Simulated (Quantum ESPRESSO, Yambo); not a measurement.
# BN (P6_3mc): G0W0 with Yambo, start to end, part 3 of 3

How does a plane-wave GW calculation on BN (P6_3mc) run from the first input to the gap?

Quantum ESPRESSO 7.5 and Yambo 5.3.0; PBE and many-body steps on it, plane waves. Known limits of the many-body steps: not at the basis limit; coarse k mesh.

So far. Step 3 (Bands along the symmetry lines): The gap is 5.280 eV, as in the run before at this level. Step 4 (Empty states on the mesh, 6×6×4 mesh, 61 bands): On this mesh the gap is 5.280 eV.

The database entry behind the starting cell has ideal inner coordinates that were not refined, so it need not match the best structure at ambient conditions.

## (6) Screening and self-energy, 6×6×4 mesh, 61 bands, screening to 163.3 eV

G0W0 replaces the xc potential by the self-energy, built once from these orbitals. Only a window of levels is corrected, while the sums run over the empty bands that the input names.

This step: G0W0 on PBE, plane waves, norm-conserving pseudopotentials.

The input, gw1.in:

```
HF_and_locXC
gw0
dyson
ppa
em1d
rim_cut
RandQpts= 1000000
RandGvec= 1 RL
EXXRLvcs= 72 Ry
VXCRLvcs= 288 Ry
Chimod= "HARTREE"
% BndsRnXp
 1 | 61 |
%
NGsBlkXp= 12 Ry
% LongDrXp
 1 | 1 | 1 |
%
% GbndRnge
 1 | 61 |
%
DysSolver= "n"
ExtendOut
PPAPntXp= 27.21138 eV
% QPkrange
 1 | 1 | 7 | 10 |
 19 | 19 | 7 | 10 |
 4 | 4 | 7 | 10 |
%
```

The run is started by

```sh
> OMP_NUM_THREADS=1 mpirun -n 4 yambo -F gw1.in -J gw1 -C gw1 > gw1.log
```

Output:

```text
 Yambo, version 5.3.0

 [02] CORE Variables Setup
 =========================

  [... cell, symmetries and grids as in the set-up ...]

  [02.05] Energies & Occupations
  ==============================

  [X] === General ===
  [X] Electronic Temperature                        :  0.000000  0.000000 [eV K]
  [X] Bosonic    Temperature                        :  0.000000  0.000000 [eV K]
  [X] Finite Temperature mode                       : no
  [X] El. density                                   :  0.68414E+24 [cm-3]
  [X] Fermi Level                                   :  11.46775 [eV]

  [X] === Gaps and Widths ===
  [X] Conduction Band Min                           :  5.280042 [eV]
  [X] Valence Band Max                              :  0.000000 [eV]
  [X] Filled Bands                                  :   8
  [X] Empty Bands                                   :    9   61
  [X] Direct Gap                                    :  8.451475 [eV]
  [X] Direct Gap localized at k                     :   4
  [X] Indirect Gap                                  :  5.280042 [eV]
  [X] Indirect Gap between kpts                     :   1  19
  [X] Last valence band width                       :  5.444693 [eV]
  [X] 1st conduction band width                     :  4.397410 [eV]

 [03] Transferred momenta grid and indexing
 ==========================================

 IBZ Q-points                                      :  24
 BZ  Q-points                                      :  144

 K/Q-points units:
 rlu = crystal or reduced units; cc = cartesian coordinates; iku = interal k-units

 Q [ 1]         [rlu]:  0.000000  0.000000  0.000000
 Q [ 2]         [rlu]:  0.000000  0.000000  0.250000
 Q [ 3]         [rlu]:  0.000000  0.000000 -0.500000
 Q [ 4]         [rlu]:  0.14524E-16  0.16667       0.0000
 Q [ 5]         [rlu]:  0.14524E-16  0.16667      0.25000
 Q [ 6]         [rlu]:  0.14524E-16  0.16667     -0.50000
 Q [ 7]         [rlu]:  0.29047E-16  0.33333       0.0000
 Q [ 8]         [rlu]:  0.29047E-16  0.33333      0.25000
 Q [ 9]         [rlu]:  0.29047E-16  0.33333     -0.50000
 Q [10]         [rlu]: -0.43571E-16 -0.50000       0.0000
     [... 12 further rows ...]
 Q [23]         [rlu]: -0.29047E-16 -0.33333      0.25000
 Q [24]         [rlu]: -0.166667 -0.333333  0.250000

 [04] Coloumb potential Random Integration (RIM)
 ===============================================

  [04.01] RIM initialization
  ==========================

  * Diagonal components only detected *

  8 x (sBL volume)        :  0.087316 [a.u.]
  sBZ random points       :  1000000
  Points outside the sBZ  :   7981908
  RL volume               :  1.571694 [a.u.]
  Integrated volume       :  1.575256 [a.u.]

  [04.02] RIM integrals
  =====================

  Gamma point sphere radius             :  0.080473 [a.u.]
  Points outside the sphere             :   799931
  [Int_sBZ(q=0) 1/q^2]*(Vol_sBZ)^(-1/3) =:  7.691894
                                 should be <:  7.795600

  Summary of Coulomb integrals for non-metallic bands |Q|[au] RIM/Bare

  Q [1] 0.100000E-4 0.986697 * Q [2] 0.197959 0.985687
  Q [4] 0.252319 1.087990 * Q [5] 0.320706 1.046920
  Q [22] 0.320706 1.048237 * Q [3] 0.395918 1.004882
  Q [13] 0.437029 1.031500 * Q [6] 0.469485 1.013059
  Q [14] 0.479773 1.024026 * Q [7] 0.504638 1.023848
  Q [23] 0.542077 1.020118 * Q [8] 0.542077 1.019343
  Q [15] 0.589700 1.012737 * Q [9] 0.641413 1.011779
  Q [16] 0.667573 1.014579 * Q [24] 0.696306 1.013444
  Q [17] 0.696306 1.012924 * Q [10] 0.756957 1.012283
  Q [18] 0.776148 1.009525 * Q [11] 0.782414 1.011242
  Q [12] 0.854245 1.008836 * Q [19] 0.874058 1.009423
  Q [20] 0.896195 1.008824 * Q [21] 0.959546 1.007383

 [05] Dipoles
 ============

  [05.01] Setup: observables and procedures
  =========================================

 [06] Dynamic Dielectric Matrix (PPA)
 ====================================

 [WR./gw1//ndb.pp]---------------------------------------------------------------
  Brillouin Zone Q/K grids (IBZ/BZ)                :   24  144   24  144
  RL vectors                                       :  2177 [WF]
  Coulomb cutoff potential                         : none
  Electronic Temperature                           :  0.000000 [K]
  Bosonic    Temperature                           :  0.000000 [K]
  PPA    diel. fun.  energies                      : Perdew, Burke & Ernzerhof(X)+Perdew, Burke & Ernzerhof(C)
  wavefunctions                                    : Perdew, Burke & Ernzerhof(X)+Perdew, Burke & Ernzerhof(C)
  Global Gauge                                     : length
  X matrix size                                    :  123
  X band range                                     :    1   61
  X e/h energy range                               : -1.000000 -1.000000 [eV]
  X Time ordering                                  : R
  X Hxc Kernel                                     : HARTREE
  X Drude frequency                                :  0.000000  0.000000
  X poles                                          :  100.0000 [o/o]
  RL vectors in the sum                            :  2177
  [r,Vnl] included                                 : yes
  Field direction                                  :  0.577350E-5  0.577350E-5  0.577350E-5
  BZ energy Double Grid                            : no
  BZ energy DbGd points                            : 0
  BZ Q point size factor                           : -1.000000
  X Optical Averaged directions                    : none

 [07] Local Exchange-Correlation + Non-Local Fock
 ================================================

 [VXC] Plane waves :  13033
 [EXS] Plane waves :  1689

 QP @ state[ 1 ] K range:  1  1
 QP @ state[ 1 ] b range:   7  10
 QP @ state[ 2 ] K range:   4   4
 QP @ state[ 2 ] b range:   7  10
 QP @ state[ 3 ] K range:  19  19
 QP @ state[ 3 ] b range:   7  10

 [xc] Functional : Perdew, Burke & Ernzerhof(X)+Perdew, Burke & Ernzerhof(C)
 [xc] LIBXC used to calculate xc functional
  PP Number of Atomic Species                      :  2
  NLCC RL compoments                               :  13033
  PP Number of Atomic Species                      :  2
  NLCC RL compoments                               :  13033

 [xc] E_xc :  -7.474691 [Ha]
      E_xc :  -14.94938 [Ry]

  Local XC kind (lXC) : Perdew, Burke & Ernzerhof(X)+Perdew, Burke & Ernzerhof(C)
  Non-Local XC kind (nlXC) : Hartree-Fock

  Corrections @ K [1] :  [eV]
 <7|nlXC|7> = -22.17158  0.18940E-17 <7|lXC|7> = -18.68658 -0.70806E-16
 <8|nlXC|8> = -22.17157  0.45382E-17 <8|lXC|8> = -18.68658  0.47204E-16
 <9|nlXC|9> = -7.009420  0.11477E-18 <9|lXC|9> = -13.56861 -0.18882E-15
 <10|nlXC|10> = -7.009464  0.75809E-18 <10|lXC|10> = -13.56862  0.18882E-15

  Corrections @ K [4] :  [eV]
 <7|nlXC|7> = -21.67449 -0.92923E-17 <7|lXC|7> = -18.08683  0.37763E-15
 <8|nlXC|8> = -22.00381 -0.12108E-17 <8|lXC|8> = -18.33731 -0.18882E-15
 <9|nlXC|9> = -7.225294  0.94816E-18 <9|lXC|9> = -13.38593 -0.47204E-16
 <10|nlXC|10> = -7.348424  0.32897E-17 <10|lXC|10> = -14.18325  0.37763E-15

  Corrections @ K [19] :  [eV]
 <7|nlXC|7> = -21.41104 -0.46311E-17 <7|lXC|7> = -16.18587  0.52367E-16
 <8|nlXC|8> = -21.41107  0.95423E-18 <8|lXC|8> = -16.18588 -0.41304E-16
 <9|nlXC|9> = -6.633142  0.89026E-18 <9|lXC|9> = -11.87879  0.000000
 <10|nlXC|10> = -7.562643  0.93247E-18 <10|lXC|10> = -15.83557 -0.37763E-15

 [08] Dyson equation: Newton solver
 ==================================

  [08.01] G0W0 (W PPA)
  ====================

  [  GW  ] Bands range     :    1   61
  [GW/PPA] G damping       :  0.100000 [eV]

  QP @ state[ 1 ] K range:  1  1
  QP @ state[ 1 ] b range:   7  10
  QP @ state[ 2 ] K range:   4   4
  QP @ state[ 2 ] b range:   7  10
  QP @ state[ 3 ] K range:  19  19
  QP @ state[ 3 ] b range:   7  10

   Sc/G bands                                       :    1   61
   Sc/G damping                                     :  0.100000 ev
   Sc bands terminator                              : no
   Sx RL components                                 :  1689

   QP @ state[ 1 ] K range                          :  1  1
   QP @ state[ 1 ] b range                          :   7  10
   QP @ state[ 2 ] K range                          :   4   4
   QP @ state[ 2 ] b range                          :   7  10
   QP @ state[ 3 ] K range                          :  19  19
   QP @ state[ 3 ] b range                          :   7  10
   GF energies kind                                 : Perdew, Burke & Ernzerhof(X)+Perdew, Burke & Ernzerhof(C)
   GF WF`s kind                                     : Perdew, Burke & Ernzerhof(X)+Perdew, Burke & Ernzerhof(C)
   Xs energies kind                                 : Perdew, Burke & Ernzerhof(X)+Perdew, Burke & Ernzerhof(C)
   Xs WF`s kind                                     : Perdew, Burke & Ernzerhof(X)+Perdew, Burke & Ernzerhof(C)

 [11] Game Over & Game summary
```

This step gave:

* G0W0 gap on the points computed: 6.653 eV
* starting gap on the mesh: 5.280 eV
* k of the valence top: 0, 0, 0
* k of the conduction bottom: 0.3333, 0.3333, 0
* least direct G0W0 gap on the computed points: 10.20 eV
* Z at the valence top: 0.8299
* Z at the conduction bottom: 0.8598

The gap on the mesh goes from 5.28 eV to 6.65 eV, a correction of +1.37 eV.

Limits: finite bands, cutoff and mesh; coarse k mesh. v1 is the top filled band, c1 the lowest empty one. Levels before and after the correction, in eV, zero at the valence-band top of each column:

|  | conduction bottom | valence top |
| --- | --- | --- |
| Kohn-Sham | 5.28 | 0.00 |
| G0W0 | 6.65 | 0.00 |

|  | level | energy (eV) |
| --- | --- | --- |
| Kohn-Sham | Γ v2-v1 | 0.000 |
| Kohn-Sham | Γ c1-c2 | 8.505 |
| Kohn-Sham | (0.333 0.333 0) v2-v1 | -5.445 |
| Kohn-Sham | (0.333 0.333 0) c1 | 5.280 |
| Kohn-Sham | (0.333 0.333 0) c2 | 13.590 |
| G0W0 | Γ v2-v1 | 0.000 |
| G0W0 | Γ c1-c2 | 10.409 |
| G0W0 | (0.333 0.333 0) v2-v1 | -6.118 |
| G0W0 | (0.333 0.333 0) c1 | 6.653 |
| G0W0 | (0.333 0.333 0) c2 | 15.916 |

## (7) Where the time went

Times are wall times on the hardware named with each run, good to a factor of about two.

| step | time | memory (GiB) |
| --- | --- | --- |
| ground state | 6.6 s | 0.21 |
| bands along the symmetry lines | 2.8 s | 0.18 |
| empty states on the mesh | 4.2 s | 0.2 |

## (8) What came out

```json
{
  "PBE gap": "5.28 eV, indirect",
  "G0W0 gap on the mesh": "6.65 eV",
  "GW settings": "6×6×4 mesh, 61 bands, screening to 163.3 eV, Godby-Needs plasmon pole",
  "known limits": "not at the basis limit; coarse k mesh"
}
```

**Reading.** G0W0 moves the gap on the mesh from 5.28 eV to 6.65 eV (+1.37 eV), with Z of 0.83 and 0.86 at the edges. Only 3 of the mesh's irreducible points were corrected, so a valley elsewhere could overtake. The dearest step here is «screening and self-energy». Bands and cutoff are finite, so the gap is not at the basis limit. The miss can reach some tenths of an eV and take either sign; the mesh is an error of its own. In the G0W0 run levels were corrected at 3 k points alone, so a gap called «on the mesh» is the least over those, and an edge elsewhere would be missed. The 6×6×4 mesh is coarse for this cell, which bears on the long-range parts of exchange and screening.

[Paths, hosts, dates, memory and timing lines, banners, echoed tables and standing remarks are left out of the program output.]

[Logs are printed without paths, hosts, clocks, repeated set-up lines and the standing remarks that a program may print on its own settings, such as how far it seeks lower states.]

[Runs of the session that timed out or met a known fault of the program may be left out.]

[Hosts, paths, dates, database ids (printed as entryN), source tags and the programs' standing remarks are cut or masked in the printed files.]
